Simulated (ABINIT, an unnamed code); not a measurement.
## SiC (P6_3mc): bands and cutoff in G0W0 with ABINIT

Wanted: a converged G0W0 gap of SiC (P6_3mc), or an estimate of the limit.

Main program and level: ABINIT 10.8.3; PBE and many-body steps on it, plane waves.

### Step 1. The structure

The structure is hexagonal, space group P6_3mc (No. 186). Conventional cell: a = 3.077 Å, b = 3.077 Å, c = 15.098 Å, α = 90.00°, β = 90.00°, γ = 120.00°. Si has 4 C at 1.88 to 1.89 Å nearest. Nearest to Si lie 4 C at 1.88 to 1.89 Å. Nearest to Si lie 4 C at 1.89 Å. Nearest to C lie 4 Si at 1.88 to 1.89 Å. C has 4 Si at 1.88 to 1.89 Å nearest. C has 4 Si at 1.89 Å nearest. Farther neighbours are not listed.

The cell and positions are those that the Materials Project relaxed with its own functionals (PBE, PBE+U or r2SCAN), kept fixed.

### Step 2. Empty states on the mesh, 3×3×1 mesh, 537 bands

This step: ABINIT 10.8.3; DFT, PBE, plane waves, norm-conserving pseudopotentials.

The sums over transitions need many empty states on a uniform mesh; this step solves for them.

run.abi reads:

```
acell 3*1.0 Angstrom
rprim 
  3.076621010229 -0.000000000007 0.000000000000
  -1.538310505109 2.664431952678 0.000000000000
  0.000000000000 0.000000000000 15.098084320000
ntypat 2
znucl 14 6
natom 12
typat 1 1 1 1 1 1 2 2 2 2 2 2
xred 
  0.333333333333 0.666666666667 0.832986150000
  0.666666666667 0.333333333333 0.332986150000
  0.666666666667 0.333333333333 0.666500600000
  0.333333333333 0.666666666667 0.166500600000
  0.000000000000 0.000000000000 0.499729420000
  0.000000000000 0.000000000000 0.999729420000
  0.000000000000 0.000000000000 0.874366410000
  0.000000000000 0.000000000000 0.374366410000
  0.333333333333 0.666666666667 0.707996780000
  0.666666666667 0.333333333333 0.207996780000
  0.666666666667 0.333333333333 0.541521640000
  0.333333333333 0.666666666667 0.041521640000
pp_dirpath "pseudos"
pseudos "Si.upf, C.upf"
ecut 37
ngkpt 3 3 1
nshiftk 1
shiftk 0 0 0
kptopt 1
chksymbreak 0
iscf -2
irdden 1
istwfk *1
nband 537
nbdbuf 48
tolwfr 1e-09
nstep 60
prtvol 0
indata_prefix "in"
outdata_prefix "out"
tmpdata_prefix "tmp"
```

Run with:

```sh
$ OMP_NUM_THREADS=2 mpirun -n 3 abinit run.abi > log
```

Numbers of over 12 decimals in the logs are rounded to 6 here.

The log of the run:

```text
.Version 10.8.3 of ABINIT. v10.8.2 released Aug 2026.

 Symmetries : space group P6_3 m c (#186); Bravais hP (primitive hexag.)
[... echo of the input left out ...]
== DATASET  1 ==================================================================
-   mpi_nproc: 3, omp_nthreads: 2 (-1 if OMP is not activated)

--- !DatasetInfo
iteration_state: {dtset: 1, }
dimensions: {natom: 12, nkpt: 3, mband: 537, nsppol: 1, nspinor: 1, nspden: 1, mpw: 9054, }
cutoff_energies: {ecut:  37.0, pawecutdg:  -1.0, }
[...]
5.22532    5.23319    5.23681    5.23684    5.24016    5.24024    5.24607    5.25524
   5.25568    5.25844    5.25896    5.26869    5.27033    5.27703    5.28173    5.28445
   5.29208
 prteigrs : prtvol=0 or 1, do not print more k-points.

== END DATASET(S) ==============================================================
================================================================================

 -outvars: echo values of variables after computation  --------
            nband         537
             nkpt           3
          spgroup         186
 [... the other variables as echoed above ...]

 Calculation completed.
```

Run time: 5 min. Hardware: 3 MPI ranks of Arm Neoverse V1, shared host; peak memory 0.55 GiB.

Numbers from this step:

* gap: 2.828 eV
* k of the valence top: 0, 0, 0
* k of the conduction bottom: 0.3333, 0, 0
* least direct gap: 3.654 eV
* k points computed: 3
* lowest point of the top converged band, above the valence top: 125.0222 eV

On this mesh the gap is 2.828 eV.

The density comes from a self-consistent run that is not shown.

### Step 3. Screening, 3×3×1 mesh, 82 bands, screening to 76.2 eV

The RPA dielectric matrix is built and inverted for each q.

This step: RPA screening on PBE, plane waves, norm-conserving pseudopotentials.

run.abi: that of step 2 with these lines changed.

```diff
@@ -30,10 +30,11 @@
 chksymbreak 0
-iscf -2
-irdden 1
 istwfk *1
-nband 537
-nbdbuf 48
-tolwfr 1e-09
-nstep 60
-prtvol 0
+occopt 1
+irdwfk 1
+optdriver 3
+nband 82
+ecuteps 2.8
+inclvkb 2
+awtr 1
+symchi 1
 indata_prefix "in"
```

Run with:

```sh
$ OMP_NUM_THREADS=1 mpirun -n 8 abinit run.abi > log
```

The log of the run:

```text
.Version 10.8.3 of ABINIT. v10.8.2 released Aug 2026.

 Symmetries : space group P6_3 m c (#186); Bravais hP (primitive hexag.)
[... echo of the input left out ...]
== DATASET  1 ==================================================================
-   mpi_nproc: 8, omp_nthreads: 1 (-1 if OMP is not activated)

--- !DatasetInfo
iteration_state: {dtset: 1, }
dimensions: {natom: 12, nkpt: 3, mband: 82, nsppol: 1, nspinor: 1, nspden: 1, mpw: 9054, }
cutoff_energies: {ecut:  37.0, pawecutdg:  -1.0, }
electrons: {nelect:   4.80000000E+01, charge:   0.00000000E+00, occopt:   1.00000000E+00, tsmear:   1.00000000E-02, }

 SCREENING: Calculation of the susceptibility and dielectric matrices

 Based on a program developped by R.W. Godby, V. Olevano, G. Onida, and L. Reining.
 Incorporated in ABINIT by V. Olevano, G.-M. Rignanese, and M. Torrent.
.Using double precision arithmetic ; gwpc =  8

[... cell and pseudopotentials left out ...]
--------------------------------------------------------------------------------

 ==== K-mesh for the wavefunctions ====
 Number of points in the irreducible wedge :     3
[... list of points left out ...]
 Together with 12 symmetry operations and time-reversal symmetry
 yields     9 points in the full Brillouin Zone.

 ==== Q-mesh for the screening function ====
 Number of points in the irreducible wedge :     3
[... list of points left out ...]
 Together with 12 symmetry operations and time-reversal symmetry
 yields     9 points in the full Brillouin Zone.

 setmesh: FFT mesh size selected  =    18x   18x  100
          total number of points  =        32400

 vcoul_init : cutoff-mode = AUXILIARY_FUNCTION
 q-points for optical limit:   1
     1)      0.000010    0.000020    0.000030

- screening: taking advantage of time-reversal symmetry
- Maximum band index for partially occupied states nbvw = 24
- Remaining bands to be divided among processors   nbcw = 58
- Number of bands treated by each node ~7

 Number of electrons calculated from density =   48.0000; Expected =   48.0000
 average of density, n =  0.057470
 r_s =    1.6075
 omega_plasma =   23.1248 [eV]

 calculating chi0 at frequencies [eV] :
  1    0.000000E+00    0.000000E+00
  2    0.000000E+00    2.312478E+01

--------------------------------------------------------------------------------
  q-point number  1        q = ( 0.000000, 0.000000, 0.000000) [r.l.u.]
--------------------------------------------------------------------------------
[... chi0 elements left out ...]
 For q-point:  0.000010 0.000020 0.000030
  dielectric constant =   9.9827
  dielectric constant without local fields =  10.6492

  Average fulfillment of the sum rule on Im[epsilon] for q-point    1 :     68.21  [%]
[... wings left out ...]
  q-point number  2        q = ( 0.333333, 0.000000, 0.000000) [r.l.u.]
--------------------------------------------------------------------------------
[... chi0 elements left out ...]
  Average fulfillment of the sum rule on Im[epsilon] for q-point    2 :     55.87  [%]

 [... 1 further q-points ...]
```

Elapsed: 14 s, on 8 MPI ranks; peak memory 2 GiB; 1.8 min of CPU time.

Numbers from this step:

```
ε∞ with local fields, on this mesh, along the program's q direction : 9.983
the same without local fields                                       : 10.65
plasma frequency                                                    : 23.12 eV
plane waves in the screening matrix                                 : 189
```

Local fields lower ε∞ by 6 %. On a Γ-centred mesh this coarse the value itself is usually too large, while a short band sum pulls it down.

### Step 4. 82 bands, 76.2 eV

The self-energy is evaluated for the states that the input lists, and the levels follow from it, in one-shot runs by the linearised quasiparticle equation.

This step: G0W0 on PBE, plane waves, norm-conserving pseudopotentials.

run.abi: that of step 3 with these lines changed.

```diff
@@ -33,8 +33,17 @@
 irdwfk 1
-optdriver 3
+optdriver 4
 nband 82
+gwcalctyp 0
+ecutsigx 37
+symsigma 1
+nkptgw 2
+kptgw 
+  0.0000000000 0.0000000000 0.0000000000
+  0.3333333333 0.0000000000 0.0000000000
+bdgw 
+  23 26
+  23 26
 ecuteps 2.8
-inclvkb 2
-awtr 1
-symchi 1
+irdscr 1
+ppmodel 1
 indata_prefix "in"
```

The log of the run:

```text
.Version 10.8.3 of ABINIT. v10.8.2 released Aug 2026.

 Symmetries : space group P6_3 m c (#186); Bravais hP (primitive hexag.)
[... echo of the input left out ...]
== DATASET  1 ==================================================================
-   mpi_nproc: 8, omp_nthreads: 1 (-1 if OMP is not activated)

--- !DatasetInfo
iteration_state: {dtset: 1, }
dimensions: {natom: 12, nkpt: 3, mband: 82, nsppol: 1, nspinor: 1, nspden: 1, mpw: 9054, }
cutoff_energies: {ecut:  37.0, pawecutdg:  -1.0, }
electrons: {nelect:   4.80000000E+01, charge:   0.00000000E+00, occopt:   1.00000000E+00, tsmear:   1.00000000E-02, }

 SIGMA: Calculation of the GW corrections

 Based on a program developped by R.W. Godby, V. Olevano, G. Onida, and L. Reining.
 Incorporated in ABINIT by V. Olevano, G.-M. Rignanese, and M. Torrent.
.Using double precision arithmetic ; gwpc =  8

[... cell and pseudopotentials left out ...]
--------------------------------------------------------------------------------

 ==== K-mesh for the wavefunctions ====
 Number of points in the irreducible wedge :     3
[... list of points left out ...]
 Together with 12 symmetry operations and time-reversal symmetry
 yields     9 points in the full Brillouin Zone.

 ==== Q-mesh for screening function ====
 Number of points in the irreducible wedge :     3
[... list of points left out ...]
 Together with 12 symmetry operations and time-reversal symmetry
 yields     9 points in the full Brillouin Zone.

 vcoul_init : cutoff-mode = AUXILIARY_FUNCTION
 q-points for optical limit:   1
     1)      0.000010    0.000020    0.000030
 setmesh: FFT mesh size selected  =    27x   27x  160
          total number of points  =       116640

 Number of electrons calculated from density =   48.0000; Expected =   48.0000
 average of density, n =  0.057470
 r_s =    1.6075
 omega_plasma =   23.1248 [eV]

 === KS Band Gaps ===
  >>>> For spin  1
   Minimum direct gap =   3.6536 [eV], located at k-point      :   0.3333  0.0000  0.0000
   Fundamental gap    =   2.8282 [eV], Top of valence bands at :   0.0000  0.0000  0.0000
                                       Bottom of conduction at :   0.3333  0.0000  0.0000
 SIGMA fundamental parameters:
 PLASMON POLE MODEL  1
 number of plane-waves for SigmaX                 8941
 number of plane-waves for SigmaC and W            189
 number of plane-waves for wavefunctions          8941
 number of bands                                    82
 number of independent spin polarizations            1
 number of spinorial components                      1
 number of k-points in IBZ                           3
 number of q-points in IBZ                           3
 number of symmetry operations                      12
 number of k-points in BZ                            9
 number of q-points in BZ                            9
 number of frequencies for dSigma/dE                 9
 frequency step for dSigma/dE [eV]                0.25
 number of omega for Sigma on real axis              0
 max omega for Sigma on real axis  [eV]           0.00
 zcut for avoiding poles [eV]                     0.10

 EPSILON^-1 parameters (SCR file):
 dimension of the eps^-1 matrix on file            189
 dimension of the eps^-1 matrix used               189
 number of plane-waves for wavefunctions          8941
 number of bands                                    82
 number of q-points in IBZ                           3
 number of frequencies                               2
 number of real frequencies                          1
 number of imag frequencies                          1

 matrix elements of self-energy operator (all in [eV])

 Perturbative Calculation

--- !SelfEnergy_ee
iteration_state: {dtset: 1, }
kpoint     : [   0.000,    0.000,    0.000, ]
spin       : 1
KS_gap     :    5.203
QP_gap     :    6.057
Delta_QP_KS:    0.854
data: !SigmaeeData |
     Band     E0 <VxcDFT>   SigX SigC(E0)      Z dSigC/dE  Sig(E)    E-E0       E
       23   6.915 -15.016 -18.354   3.684   0.799  -0.252 -14.740   0.276   7.191
       24   6.915 -15.016 -18.354   3.684   0.799  -0.252 -14.740   0.276   7.191
       25  12.118 -12.104  -6.525  -4.184   0.810  -0.234 -10.973   1.131  13.249
       26  12.288 -12.048  -6.439  -4.225   0.810  -0.234 -10.927   1.121  13.409

--- !SelfEnergy_ee
iteration_state: {dtset: 1, }
kpoint     : [   0.333,    0.000,    0.000, ]
spin       : 1
KS_gap     :    3.654
QP_gap     :    4.352
Delta_QP_KS:    0.698
data: !SigmaeeData |
     Band     E0 <VxcDFT>   SigX SigC(E0)      Z dSigC/dE  Sig(E)    E-E0       E
       23   5.831 -14.388 -17.676   3.445   0.799  -0.252 -14.262   0.126   5.956
       24   6.089 -14.661 -18.246   3.751   0.797  -0.255 -14.529   0.132   6.221
       25   9.743 -10.729  -5.997  -3.720   0.821  -0.218  -9.899   0.830  10.573
       26   9.831 -10.679  -5.901  -3.746   0.821  -0.218  -9.832   0.847  10.678

== END DATASET(S) ==============================================================
================================================================================

 -outvars: echo values of variables after computation  --------
           etotal      0.0000000000E+00
            nband          82
             nkpt           3
          spgroup         186
 [... the other variables as echoed above ...]

 Calculation completed.
```

Elapsed: 5.9 s, on 8 MPI ranks; peak memory 0.38 GiB; 47 s of CPU time.

Numbers from this step:

```yaml
g0w0_gap_on_the_points_computed: 3.382 eV
starting_gap_on_the_mesh: 2.828 eV
k_of_the_valence_top: 0, 0, 0
k_of_the_conduction_bottom: 0.3333, 0, 0
z_at_the_valence_top: 0.799
z_at_the_conduction_bottom: 0.821
least_direct_g0w0_gap_on_the_computed_points: 4.352 eV
```

The gap on the mesh goes from 2.83 eV to 3.38 eV, a correction of +0.55 eV.

### Step 5. Screening, 3×3×1 mesh, 213 bands, screening to 141.5 eV

This step: RPA screening on PBE, plane waves, norm-conserving pseudopotentials.

run.abi: that of step 4 with these lines changed.

```diff
@@ -33,17 +33,8 @@
 irdwfk 1
-optdriver 4
-nband 82
-gwcalctyp 0
-ecutsigx 37
-symsigma 1
-nkptgw 2
-kptgw 
-  0.0000000000 0.0000000000 0.0000000000
-  0.3333333333 0.0000000000 0.0000000000
-bdgw 
-  23 26
-  23 26
-ecuteps 2.8
-irdscr 1
-ppmodel 1
+optdriver 3
+nband 213
+ecuteps 5.2
+inclvkb 2
+awtr 1
+symchi 1
 indata_prefix "in"
```

The log of the run:

```text
.Version 10.8.3 of ABINIT. v10.8.2 released Aug 2026.

 Symmetries : space group P6_3 m c (#186); Bravais hP (primitive hexag.)
[... echo of the input left out ...]
== DATASET  1 ==================================================================
-   mpi_nproc: 8, omp_nthreads: 1 (-1 if OMP is not activated)

--- !DatasetInfo
iteration_state: {dtset: 1, }
dimensions: {natom: 12, nkpt: 3, mband: 213, nsppol: 1, nspinor: 1, nspden: 1, mpw: 9054, }
cutoff_energies: {ecut:  37.0, pawecutdg:  -1.0, }
electrons: {nelect:   4.80000000E+01, charge:   0.00000000E+00, occopt:   1.00000000E+00, tsmear:   1.00000000E-02, }

 SCREENING: Calculation of the susceptibility and dielectric matrices

 Based on a program developped by R.W. Godby, V. Olevano, G. Onida, and L. Reining.
 Incorporated in ABINIT by V. Olevano, G.-M. Rignanese, and M. Torrent.
.Using double precision arithmetic ; gwpc =  8

[... cell and pseudopotentials left out ...]
--------------------------------------------------------------------------------

 ==== K-mesh for the wavefunctions ====
 Number of points in the irreducible wedge :     3
[... list of points left out ...]
 Together with 12 symmetry operations and time-reversal symmetry
 yields     9 points in the full Brillouin Zone.

 ==== Q-mesh for the screening function ====
 Number of points in the irreducible wedge :     3
[... list of points left out ...]
 Together with 12 symmetry operations and time-reversal symmetry
 yields     9 points in the full Brillouin Zone.

 setmesh: FFT mesh size selected  =    20x   20x  108
          total number of points  =        43200

 vcoul_init : cutoff-mode = AUXILIARY_FUNCTION
 q-points for optical limit:   1
     1)      0.000010    0.000020    0.000030

- screening: taking advantage of time-reversal symmetry
- Maximum band index for partially occupied states nbvw = 24
- Remaining bands to be divided among processors   nbcw = 189
- Number of bands treated by each node ~23

 Number of electrons calculated from density =   48.0000; Expected =   48.0000
 average of density, n =  0.057470
 r_s =    1.6075
 omega_plasma =   23.1248 [eV]

 calculating chi0 at frequencies [eV] :
  1    0.000000E+00    0.000000E+00
  2    0.000000E+00    2.312478E+01

--------------------------------------------------------------------------------
  q-point number  1        q = ( 0.000000, 0.000000, 0.000000) [r.l.u.]
--------------------------------------------------------------------------------
[... chi0 elements left out ...]
 For q-point:  0.000010 0.000020 0.000030
  dielectric constant =   9.7772
  dielectric constant without local fields =  10.6824

  Average fulfillment of the sum rule on Im[epsilon] for q-point    1 :     85.79  [%]
[... wings left out ...]
  q-point number  2        q = ( 0.333333, 0.000000, 0.000000) [r.l.u.]
--------------------------------------------------------------------------------
[... chi0 elements left out ...]
  Average fulfillment of the sum rule on Im[epsilon] for q-point    2 :     80.91  [%]

 [... 1 further q-points ...]
```

It took 34 s on 8 MPI ranks; peak memory 2.4 GiB.

This step gave:

| Item | Value |
| --- | --- |
| ε∞ with local fields, on this mesh, along the program's q direction | 9.777 |
| the same without local fields | 10.68 |
| plasma frequency | 23.12 eV |
| plane waves in the screening matrix | 431 |

[end of part 1 of 2]

[Paths, hosts, dates, memory and timing lines, banners, echoed tables and standing remarks are left out of the program output.]

[Logs are printed without paths, hosts, clocks, repeated set-up lines and the standing remarks that a program may print on its own settings, such as how far it seeks lower states.]

[Runs of the session that timed out or met a known fault of the program may be left out.]

[Hosts, paths, dates, database ids (printed as entryN), source tags and the programs' standing remarks are cut or masked in the printed files.]

[G0W0 gaps are taken among the corrected bands and points alone; a level outside them can change the order at an edge.]

[Where the unnamed code stands beside ABINIT at settings called matched, ABINIT's density can come from a denser mesh and the files from another edition; pairs whose starting gaps differed by over 0.03 eV were left out, so agreement reads better than it is.]
